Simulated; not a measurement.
# Preparing BaF2 (Fm-3m) as a host crystal

Aim: the runs on the perfect crystal BaF2 (Fm-3m) that a defect calculation needs first.

Main program and level: unnamed code; plane-wave PAW DFT, PBE; relaxation of the host's cell and atoms, in the first sound run; inputs show where later runs differ.

**1. The starting structure**

Symmetry: Fm-3m, No. 225, cubic system. Conventional cell: a = 6.226 Å, b = 6.226 Å, c = 6.226 Å, α = 90.00°, β = 90.00°, γ = 90.00°. Nearest to Ba lie 8 F at 2.70 Å. F has 4 Ba at 2.70 Å nearest. Farther neighbours and most contacts between anions are not listed.

**2. Host cell relaxation**

Lattice and positions are set free, within the symmetry that the program keeps.

The input, cell/input.yaml:

```yaml
crystal:
  lattice:
    - [0.0, 3.1128654, 3.1128654]
    - [3.1128654, 0.0, 3.1128654]
    - [3.1128654, 3.1128654, 0.0]
  atoms:
    - { symbol: Ba, position: [0.0, 0.0, 0.0] }
    - { symbol: F, position: [0.25, 0.25, 0.25] }
    - { symbol: F, position: [0.75, 0.75, 0.75] }
basis:
  ecutwfc: 420
  xc_grid: 2
hamiltonian:
  xc: pbe
kpoints:
  mp_grid: { grid: [8, 8, 8] }
scf:
  occupations: { method: fixed }
  max_iter: 100
relax:
  f_tol: 0.005
  max_steps: 60
  cell: {}
output:
  forces: true
  stress: true
checkpoint:
  write: "../cell.run"
  compress: false
  write_wavefunctions: false
  write_every: 100000
```

On the command line:

```bash
> dft run input.yaml --threads 12 --pin off --max-ram 56524MiB --backend cuda --events-out ev --progress --plain --runs-dir out
```

Numbers of over 12 decimals in the logs are rounded to 6 here.

What it wrote:

```text
Engine: dft, aarch64-unknown-linux-gnu
[...]
Pseudopotential: Ba, paw, valence charge 10, recommended cutoff 420 eV (normal), Ba.paw
Pseudopotential: F, paw, valence charge 7, recommended cutoff 420 eV (normal), F.paw
Functional definition: PBE
[...]
Crystal: 3 atoms, lattice volume = 60.327 Å³
Basis set: ecut = 420 eV, 1243 PW (Γ), exchange–correlation on 60×60×60 points (8 copies of the dense FFT grid, shifted against one another)
Bands: 16, of which v1, the nominal top of the filled ones, is band 12 counted from 1 (11 counted from 0)
[...]
Space group: Fm-3m (ITA 225), of the structure as read, at distance tolerance 3.9e-5 Å
k-points: 29 of 512
[...]
Functional: x = pbe(κ = 0.804, μ = 0.219515), c = pbe(β = 0.066725)
SCF iter   1: F=—  HF=-7572.407725 eV  |F-HF|=—  |Δ(HF+E_count)|=         —  Δρ=6.80e-4  dr2=2.55e-4  ethr=1.77e-3  ⟨swp⟩=4.9  Hψ=2445  notcnv=0  defer=44
[...]
SCF 4 converged in 5 iterations: F = -7572.409432 eV  dr2 = 2.21e-11
relax step   4: F+E_penalty+E_count = -7572.40943245 eV  Δ(F+E_penalty+E_count) = -1.358e-3 eV  max|allowed force component| = 6.129e-17 eV/Å  Δτ_max = 0.0000 Å  P = +0.044 GPa  Ω = 60.881 Å³  stress  [...]
basis re-selected at this cell: Δ(F+E_penalty+E_count) = -1.358e-3 eV, ΔP = +0.051 GPa vs the last step (what re-selecting the basis moved, of the pressure what is left beyond the Pulay correction tha [...]
SCF converged after 5 iterations
Free energy (F): -7572.409432 eV
[...]
Fermi energy:    2.933245 eV
--- Per-component energies (eV) ---
[...]
--- Forces (eV/Å), atoms counted from 1 ---
[...]
--- Stress (GPa, compression-positive) ---
        0.044057       0.000000      -0.000000
        0.000000       0.044057       0.000000
       -0.000000       0.000000       0.044057
  P = ⅓ Tr σ = 0.0441 GPa (0.441 kbar)
--- Band table (eV; the first three rows and the last of 29) ---
[...]
--- Relaxed structure (3 steps of the walk, 2 accepted, 1 SCFs on fresh bases) ---
[...]
```

It took 2.5 s on 1 × NVIDIA GB200 with 12 threads of Arm Neoverse V2, shared host; peak memory 1.1 GiB; 3.1 s of CPU time.

Step by step:

| step | energy less that of the first step (eV) | largest force component (eV/Å) | pressure (GPa) | volume (Å³) |
| --- | --- | --- | --- | --- |
| 1 | 0.0000 | 0.0000 | 0.55 | 60.33 |
| 2 | 0.0035 | 0.0000 | -0.66 | 61.56 |
| 3 | 0.0004 | 0.0000 | -0.01 | 60.88 |
| 4* | -0.0010 | 0.0000 | 0.04 | 60.88 |

Relaxation steps marked * repeat the geometry before them on a plane-wave basis chosen anew for their cell, so energy and pressure can jump there. Relaxation step 2 was tried and not accepted.

| conventional cell, symmetrised | before | after | change |
| --- | --- | --- | --- |
| a (Å) | 6.226 | 6.245 | +0.3 % |
| b (Å) | 6.226 | 6.245 | +0.3 % |
| c (Å) | 6.226 | 6.245 | +0.3 % |
| volume (Å³/atom) | 20.11 | 20.29 | +0.9 % |

Final coordinates:

```
Ba F
1.0
     0.00000    3.12237    3.12237
     3.12237    0.00000    3.12237
     3.12237    3.12237    0.00000
Ba F
1 2
Direct
  0.00000 0.00000 0.00000
  0.25000 0.25000 0.25000
  0.75000 0.75000 0.75000
```

Numbers from this step:

| Property | Result |
| --- | --- |
| pressure | 0.04406 GPa |

The relaxation ends with a pressure of 0.04 GPa.

**3. Dielectric tensors of the host**

The response to a uniform electric field gives the electronic dielectric tensor.

This step: plane-wave PAW DFPT, PBEsol; dielectric tensors, Born charges and zone-centre modes of the host.

The input, eps/input.yaml:

```yaml
crystal:
  lattice:
    - [0.0, 3.1223719496, 3.1223719496]
    - [3.1223719496, 0.0, 3.1223719496]
    - [3.1223719496, 3.1223719496, 0.0]
  atoms:
    - { symbol: Ba, position: [0.0, 0.0, 0.0] }
    - { symbol: F, position: [0.25, 0.25, 0.25] }
    - { symbol: F, position: [0.75, 0.75, 0.75] }
basis:
  ecutwfc: 420
hamiltonian:
  xc: pbesol
kpoints:
  mp_grid: { grid: [7, 7, 7] }
scf:
  occupations: { method: fixed }
  max_iter: 100
phonons:
  method: dfpt
  dielectric: true
  rigid_motions: translations
```

What it wrote:

```text
[...]
Crystal: 3 atoms, lattice volume = 60.881 Å³
Basis set: ecut = 420 eV, 1243 PW (Γ), exchange–correlation on 60×60×60 points (8 copies of the dense FFT grid, shifted against one another)
Bands: 16, of which v1, the nominal top of the filled ones, is band 12 counted from 1 (11 counted from 0)
[...]
k-points: 64 of 343 (irreducible under 4 space group operations, time reversal used)
[...]
SCF iter   1: F=—  HF=-7469.605610 eV  |F-HF|=—  |Δ(HF+E_count)|=         —  Δρ=1.16e-2  dr2=5.26e-2  ethr=1.77e-3  ⟨swp⟩=5.0  Hψ=5398  notcnv=0  defer=99
[...]
SCF iter   2: F=—  HF=-7469.595268 eV  |F-HF|=—  |Δ(HF+E_count)|=   1.03e-2  Δρ=6.62e-3  dr2=1.67e-2  ethr=2.19e-4  ⟨swp⟩=2.5  Hψ=2419  notcnv=0  defer=119
[...]
SCF iter   6: F=—  HF=-7469.590739 eV  |F-HF|=—  |Δ(HF+E_count)|=   2.04e-5  Δρ=8.87e-6  dr2=2.37e-8  ethr=2.25e-9  ⟨swp⟩=2.0  Hψ=1576  notcnv=0  defer=70
SCF iter   7: F=-7469.590739 eV  HF=-7469.590739 eV  |F-HF|=1.55e-11  |Δ(HF+E_count)|=  7.90e-10  Δρ=4.80e-7  dr2=6.84e-11  ethr=1.00e-12  ⟨swp⟩=9.2  Hψ=9069  notcnv=0
SCF 1 converged in 7 iterations: F = -7469.590739 eV  dr2 = 6.84e-11
[...]
SCF converged after 7 iterations
Free energy (F): -7469.590739 eV
[...]
Fermi energy:    2.794563 eV
[...]
--- Band table (eV; the first three rows and the last of 64) ---
[...]
--- Phonons (Γ-DFPT): 2 representative perturbations + reference, on 64 of 343 k-points (Σ response iterations 12) ---
  k mesh reduced under 4 symmetry operations, with k and −k counted as one. Each operation leaves every solved perturbation unchanged. A smaller set is not considered because the run solves the response to a homogeneous field
  ASR residual: 3.346e-4 → 0.000e0 eV/Å²; symmetrization residual: 7.882e-7 eV/Å²
  ASR residual per site (eV/Å²): 9.84e-5 3.35e-4 3.35e-4
  Γ frequencies (cm⁻¹): 0.00 0.00 0.00 153.56 153.56 153.56 220.41 220.41 220.41
  ε∞ (high-frequency dielectric tensor):
        2.366566    -0.000000    -0.000000
        0.000000     2.366566     0.000000
        0.000000    -0.000000     2.366566
  ε⁰ (static dielectric tensor: ions relaxed, cell fixed):
       10.090951    -0.000000    -0.000000
       -0.000000    10.090951    -0.000000
       -0.000000    -0.000000    10.090951
  ε⁰ − ε∞ (ionic part):
        7.724384    -0.000000    -0.000000
       -0.000000     7.724384    -0.000000
       -0.000000    -0.000000     7.724384
  softest optical mode at Γ: 153.56 cm⁻¹; the repairs (sum rule, projections) moved no ω² at Γ by more than (2.21 cm⁻¹)²
  Born effective charges Z* (e; rows j = field, columns β = displacement):
    site 0:
         2.58987    0.00000    0.00000
         0.00000    2.58987   -0.00000
         0.00000    0.00000    2.58987
    site 1:
        -1.29493   -0.00000   -0.00000
         0.00000   -1.29493    0.00000
         0.00000   -0.00000   -1.29493
    site 2:
        -1.29493   -0.00000    0.00000
         0.00000   -1.29493    0.00000
         0.00000   -0.00000   -1.29493
  Z* charge neutrality: 1.787e-6 e pre-enforcement
  k-mesh period / interband length: 30.9 Å / 0.94 Å = 33.01 at k = (0.0000, 0.0000, 0.0000), direct gap 6.698 eV — 14 or more, which is no proof of convergence
  optical modes at Γ without the LO–TO term, one row a degenerate level:
      ω (cm⁻¹)  modes    IR ((D/Å)²/amu)
        153.56      3            15.5983
        220.41      3             0.0000
  optical modes at Γ + LO–TO along q̂ = [1.0000, 0.0000, 0.0000]:
      ω (cm⁻¹)  modes    IR ((D/Å)²/amu)
        153.56      2            10.3988
        220.41      3             0.0000
        317.10      1             5.1994
  optical modes at Γ + LO–TO along q̂ = [0.0000, 1.0000, 0.0000]:
      ω (cm⁻¹)  modes    IR ((D/Å)²/amu)
        153.56      2            10.3988
        220.41      3             0.0000
        317.10      1             5.1994
  optical modes at Γ + LO–TO along q̂ = [0.0000, 0.0000, 1.0000]:
      ω (cm⁻¹)  modes    IR ((D/Å)²/amu)
        153.56      2            10.3988
        220.41      3             0.0000
        317.10      1             5.1994
[...]
```

Run time: 3.4 s. Hardware: 1 × NVIDIA GB200 with 12 threads; peak memory 1.5 GiB; 12 s of CPU time.

In the SCF lines HF is the Harris–Foulkes energy and dr2 the Hartree energy of the density residual, in eV; the loop may stop once dr2 is under the threshold and the program's other checks hold. Hψ counts applications of the Hamiltonian.

Electronic dielectric tensor:

```
2.37 0.00 0.00
0.00 2.37 0.00
0.00 0.00 2.37
```

Static dielectric tensor:

```
10.09  0.00  0.00
 0.00 10.09  0.00
 0.00  0.00 10.09
```

The electronic dielectric tensor is isotropic, 2.37. The static dielectric tensor is isotropic, 10.09.

**4. Primitive cell on a dense mesh**

A dense mesh gives the host's converged energy, against which the supercell's sampling is tested.

This step: plane-wave PAW DFT, PBE; single point of the host's primitive cell on a dense mesh.

The input, dense/input.yaml:

```yaml
crystal:
  lattice:
    - [0.0, 3.1223719496, 3.1223719496]
    - [3.1223719496, 0.0, 3.1223719496]
    - [3.1223719496, 3.1223719496, 0.0]
  atoms:
    - { symbol: Ba, position: [0.0, 0.0, 0.0] }
    - { symbol: F, position: [0.25, 0.25, 0.25] }
    - { symbol: F, position: [0.75, 0.75, 0.75] }
basis:
  ecutwfc: 420
  xc_grid: 2
hamiltonian:
  xc: pbe
kpoints:
  mp_grid: { grid: [8, 8, 8] }
scf:
  occupations: { method: fermi_dirac, width: 0.01 }
  max_iter: 80
```

What it wrote:

```text
[...]
Crystal: 3 atoms, lattice volume = 60.881 Å³
Basis set: ecut = 420 eV, 1243 PW (Γ), exchange–correlation on 60×60×60 points (8 copies of the dense FFT grid, shifted against one another)
Bands: 16, of which v1, the nominal top of the filled ones, is band 12 counted from 1 (11 counted from 0)
[...]
k-points: 29 of 512
[...]
SCF iter   2: F=—  HF=-7572.409275 eV  |F-HF|=—  |Δ(HF+E_count)|=   6.60e-4  Δρ=1.03e-3  dr2=4.26e-4  ethr=1.23e-6  ⟨swp⟩=2.8  Hψ=1197  notcnv=0
[...]
SCF iter   6: F=—  HF=-7572.409433 eV  |F-HF|=—  |Δ(HF+E_count)|=   4.42e-7  Δρ=2.68e-5  dr2=3.89e-7  ethr=9.69e-9  ⟨swp⟩=2.4  Hψ=593  notcnv=0
SCF iter   7: F=-7572.409432 eV  HF=-7572.409432 eV  |F-HF|=1.85e-8  |Δ(HF+E_count)|=   9.72e-8  Δρ=6.06e-6  dr2=2.07e-8  ethr=4.17e-10  ⟨swp⟩=1.5  Hψ=1232  notcnv=0
SCF 1 converged in 7 iterations: F = -7572.409432 eV  dr2 = 2.07e-8
[...]
SCF converged after 7 iterations
Free energy (F): -7572.409432 eV
[...]
Fermi energy:    6.314648 eV
[...]
```

The job ended after 2.1 s (1 × NVIDIA GB200 with 12 threads; peak memory 1 GiB).

**5. Self-consistent run**

This step: plane-wave PAW DFT, PBE; single point of the defect-free supercell, a test of its k-points.

System of this step: BaF2 (Fm-3m). The cell holds 192 atoms: 64 Ba and 128 F. Its edges and angles: a = 17.663 Å, b = 17.663 Å, c = 17.663 Å, α = 60.0°, β = 60.0°, γ = 60.0°.

The input, pristine.sampling/input.yaml:

```yaml
crystal:
  lattice:
    - [0.0, 12.4894877984, 12.4894877984]
    - [12.4894877984, 0.0, 12.4894877984]
    - [12.4894877984, 12.4894877984, 0.0]
  atoms:
    - { symbol: Ba, position: [0.0, 0.0, 0.0] }
    - { symbol: F, position: [0.0625, 0.0625, 0.0625] }
    - { symbol: F, position: [0.1875, 0.1875, 0.1875] }
    - { symbol: Ba, position: [0.0, 0.0, 0.25] }
    - { symbol: F, position: [0.0625, 0.0625, 0.3125] }
    - { symbol: F, position: [0.1875, 0.1875, 0.4375] }
    - { symbol: Ba, position: [0.0, 0.0, 0.5] }
    - { symbol: F, position: [0.0625, 0.0625, 0.5625] }
    - { symbol: F, position: [0.1875, 0.1875, 0.6875] }
    - { symbol: Ba, position: [0.0, 0.0, 0.75] }
    - { symbol: F, position: [0.0625, 0.0625, 0.8125] }
    - { symbol: F, position: [0.1875, 0.1875, 0.9375] }
    - { symbol: Ba, position: [0.0, 0.25, 0.0] }
    - { symbol: F, position: [0.0625, 0.3125, 0.0625] }
    - { symbol: F, position: [0.1875, 0.4375, 0.1875] }
    - { symbol: Ba, position: [0.0, 0.25, 0.25] }
    - { symbol: F, position: [0.0625, 0.3125, 0.3125] }
    - { symbol: F, position: [0.1875, 0.4375, 0.4375] }
    - { symbol: Ba, position: [0.0, 0.25, 0.5] }
    - { symbol: F, position: [0.0625, 0.3125, 0.5625] }
    - { symbol: F, position: [0.1875, 0.4375, 0.6875] }
    - { symbol: Ba, position: [0.0, 0.25, 0.75] }
    - { symbol: F, position: [0.0625, 0.3125, 0.8125] }
    - { symbol: F, position: [0.1875, 0.4375, 0.9375] }
    - { symbol: Ba, position: [0.0, 0.5, 0.0] }
    - { symbol: F, position: [0.0625, 0.5625, 0.0625] }
    - { symbol: F, position: [0.1875, 0.6875, 0.1875] }
    - { symbol: Ba, position: [0.0, 0.5, 0.25] }
    - { symbol: F, position: [0.0625, 0.5625, 0.3125] }
    - { symbol: F, position: [0.1875, 0.6875, 0.4375] }
[... 156 atom lines left out ...]
    - { symbol: Ba, position: [0.75, 0.75, 0.5] }
    - { symbol: F, position: [0.8125, 0.8125, 0.5625] }
    - { symbol: F, position: [0.9375, 0.9375, 0.6875] }
    - { symbol: Ba, position: [0.75, 0.75, 0.75] }
    - { symbol: F, position: [0.8125, 0.8125, 0.8125] }
    - { symbol: F, position: [0.9375, 0.9375, 0.9375] }
basis:
  ecutwfc: 420
  xc_grid: 2
hamiltonian:
  xc: pbe
kpoints:
  mp_grid: { grid: [1, 1, 1] }
scf:
  occupations: { method: fermi_dirac, width: 0.01 }
  max_iter: 80
```

What it wrote:

```text
[...]
Crystal: 192 atoms, lattice volume = 3896.403 Å³
Basis set: ecut = 420 eV, 76321 PW (Γ), exchange–correlation on 240×240×240 points (8 copies of the dense FFT grid, shifted against one another)
Bands: 960, of which v1, the nominal top of the filled ones, is band 768 counted from 1 (767 counted from 0)
[...]
k-points: 1
[...]
SCF iter   2: F=—  HF=-484634.208707 eV  |F-HF|=—  |Δ(HF+E_count)|=   2.78e-2  Δρ=4.31e-4  dr2=5.30e-3  ethr=6.08e-7  ⟨swp⟩=3.0  Hψ=2255  notcnv=0  defer=188
[...]
automatic band count: iteration 3 solves 890 bands in place of 960: the levels show a gap, and the empty bands left out lie too high to hold charge; the band table lists the bands solved (type scf.n_e [...]
[...]
SCF iter   5: F=—  HF=-484634.227204 eV  |F-HF|=—  |Δ(HF+E_count)|=   8.56e-3  Δρ=1.42e-5  dr2=1.13e-5  ethr=3.36e-8  ⟨swp⟩=3.0  Hψ=1476  notcnv=0  defer=118
SCF iter   6: F=-484634.227236 eV  HF=-484634.227234 eV  |F-HF|=1.10e-6  |Δ(HF+E_count)|=   3.05e-5  Δρ=3.26e-6  dr2=4.56e-7  ethr=6.51e-11  ⟨swp⟩=2.0  Hψ=2983  notcnv=0
SCF 1 converged in 6 iterations: F = -484634.227236 eV  dr2 = 4.56e-7
[...]
SCF converged after 6 iterations
Free energy (F): -484634.227236 eV
[...]
Fermi energy:    6.312748 eV
[...]
```

Wall time 2.2 s (1 × NVIDIA GB200 with 12 threads); peak memory 1.6 GiB.

Numbers from this step:

```yaml
energy_over_dense_mesh: -1.23e-4 eV/atom
```

**6. Defect free supercell relaxed from its symmetric sites**

This cell, the one that will hold the defects, is built from the relaxed host. Symmetry fixes every atom, so this run gives the energy of the symmetric cell at the supercell's k-points, the reference for the test of stability.

This step: plane-wave PAW DFT, PBE; relaxation of the defect-free supercell from its symmetric sites.

pristine.symmetric/input.yaml, as its differences from pristine.sampling/input.yaml of step 5:

```diff
@@ -53 +53,12 @@
   max_iter: 80
+output:
+  forces: true
+relax:
+  f_tol: 0.01
+  max_steps: 60
+  escape_saddle: false
+checkpoint:
+  write: "../pristine.symmetric.run"
+  compress: false
+  write_wavefunctions: false
+  write_every: 100000
```

What it wrote:

```text
[...]
Crystal: 192 atoms, lattice volume = 3896.403 Å³
Basis set: ecut = 420 eV, 76321 PW (Γ), exchange–correlation on 240×240×240 points (8 copies of the dense FFT grid, shifted against one another)
Bands: 960, of which v1, the nominal top of the filled ones, is band 768 counted from 1 (767 counted from 0)
[...]
k-points: 1
[...]
SCF iter   2: F=—  HF=-484634.208690 eV  |F-HF|=—  |Δ(HF+E_count)|=   2.78e-2  Δρ=4.31e-4  dr2=5.30e-3  ethr=6.08e-7  ⟨swp⟩=3.0  Hψ=2255  notcnv=0  defer=188
[...]
SCF iter   6: F=—  HF=-484634.227234 eV  |F-HF|=—  |Δ(HF+E_count)|=   8.48e-3  Δρ=8.31e-6  dr2=1.95e-6  ethr=6.25e-10  ⟨swp⟩=2.0  Hψ=1540  notcnv=0  defer=188
SCF iter   7: F=-484634.227236 eV  HF=-484634.227236 eV  |F-HF|=3.49e-9  |Δ(HF+E_count)|=   1.20e-6  Δρ=1.32e-6  dr2=7.80e-8  ethr=6.51e-12  ⟨swp⟩=3.0  Hψ=3169  notcnv=0
SCF 1 converged in 7 iterations: F = -484634.227236 eV  dr2 = 7.80e-8
[...]
relax step   1: F+E_penalty+E_count = -484634.22723558 eV  Δ(F+E_penalty+E_count) = +0.000e0 eV  max|allowed force component| = 6.406e-25 eV/Å  Δτ_max = 0.0000 Å  (7 SCF iters, accepted)
SCF converged after 7 iterations
Free energy (F): -484634.227236 eV
[...]
Fermi energy:    6.312824 eV
[...]
```

Run time: 3.9 s. Hardware: 1 × NVIDIA GB200 with 12 threads; peak memory 1.8 GiB.

The forces vanish from the start, and no atom moves.

**7. Defect free supercell relaxed from displaced atoms**

This step: plane-wave PAW DFT, PBE; relaxation of the defect-free supercell from random displacements, a test of the host's stability.

pristine.rattled/input.yaml, as its differences from pristine.symmetric/input.yaml of step 6:

```diff
@@ -57,6 +57,6 @@
   f_tol: 0.01
-  max_steps: 60
-  escape_saddle: false
+  max_steps: 120
+  random_displacement: { amplitude: 0.08, seed: 57 }
 checkpoint:
-  write: "../pristine.symmetric.run"
+  write: "../pristine.rattled.run"
   compress: false
```

What it wrote:

```text
[...]
Crystal: 192 atoms, lattice volume = 3896.403 Å³
Basis set: ecut = 420 eV, 76321 PW (Γ), exchange–correlation on 240×240×240 points (8 copies of the dense FFT grid, shifted against one another)
Bands: 960, of which v1, the nominal top of the filled ones, is band 768 counted from 1 (767 counted from 0)
[...]
k-points: 1
[...]
SCF 1 converged in 7 iterations: F = -484631.724535 eV  dr2 = 2.79e-7
[...]
relax step   1: F+E_penalty+E_count = -484631.72453536 eV  Δ(F+E_penalty+E_count) = +0.000e0 eV  max|allowed force component| = 9.323e-1 eV/Å  Δτ_max = 0.0000 Å  (7 SCF iters, dr2 threshold 2.50e-6 eV [...]
[...]
SCF iter   7: F=-484632.286200 eV  HF=-484632.286188 eV  |F-HF|=1.22e-5  |Δ(HF+E_count)|=   9.28e-5  Δρ=1.53e-5  dr2=1.02e-5  ethr=3.54e-9  ⟨swp⟩=2.0  Hψ=3207  notcnv=0
[...]
SCF iter   1: F=—  HF=-484634.980403 eV  |F-HF|=—  |Δ(HF+E_count)|=         —  Δρ=6.91e-3  dr2=2.34e0  ethr=1.48e-3  ⟨swp⟩=6.0  Hψ=2734  notcnv=0  defer=49
[...]
SCF 5 converged in 6 iterations: F = -484634.227216 eV  dr2 = 3.94e-8
[...]
relax step   5: F+E_penalty+E_count = -484634.22721621 eV  Δ(F+E_penalty+E_count) = -2.790e-3 eV  max|allowed force component| = 1.279e-3 eV/Å  Δτ_max = 0.0140 Å  (6 SCF iters, accepted)
SCF converged after 6 iterations
[...]
```

Wall time 7.7 s (1 × NVIDIA GB200 with 12 threads); peak memory 1.8 GiB.

Relaxation path:

| step | energy less that of the first step (eV) | largest force component (eV/Å) |
| --- | --- | --- |
| 1 | 0.0000 | 0.9323 |
| 2 | -0.5617 | 1.1379 |
| 3 | -2.4999 | 0.0251 |
| 4 | -2.4999 | 0.0249 |
| 5 | -2.5027 | 0.0013 |

The relaxation ends 13 meV an atom lower than the displaced start, with a largest force component of 0.0013 eV/Å.

**8. What came out**

```json
{
  "primitive cell vectors, lengths": "4.416, 4.416, 4.416 Å",
  "electronic dielectric constant": "2.37",
  "static dielectric constant": "10.09",
  "gap on the k-mesh of the response run (PBEsol)": "6.63 eV",
  "supercell relaxed in its symmetry less the displaced and relaxed one": "0.000 eV",
  "energy an atom at the zone centre alone less that on the dense mesh": "0.000 eV"
}
```

What this shows: Step 7: The energy fell by 2.503 eV from the randomly displaced start; the atoms end within 0.005 Å of the sites as typed, once the mean shift is taken out. The displaced cell ends within 0.01 eV of the symmetric one relaxed in its symmetry, so no lower structure shows in this supercell. The k-mesh can miss the band edges, so this gap is an upper bound at this level. All at zero temperature.

[Logs are printed without paths, hosts, clocks, repeated set-up lines and the standing remarks that a program may print on its own settings, such as how far it seeks lower states.]

[Hosts, paths, dates, database ids (printed as entryN), source tags and the programs' standing remarks are cut or masked in the printed files.]

[Runs of the host that timed out are not shown.]

[For some hosts the program warned that the k-mesh of the response run may be too coarse for force constants and the static dielectric constant; such warnings are not always shown.]
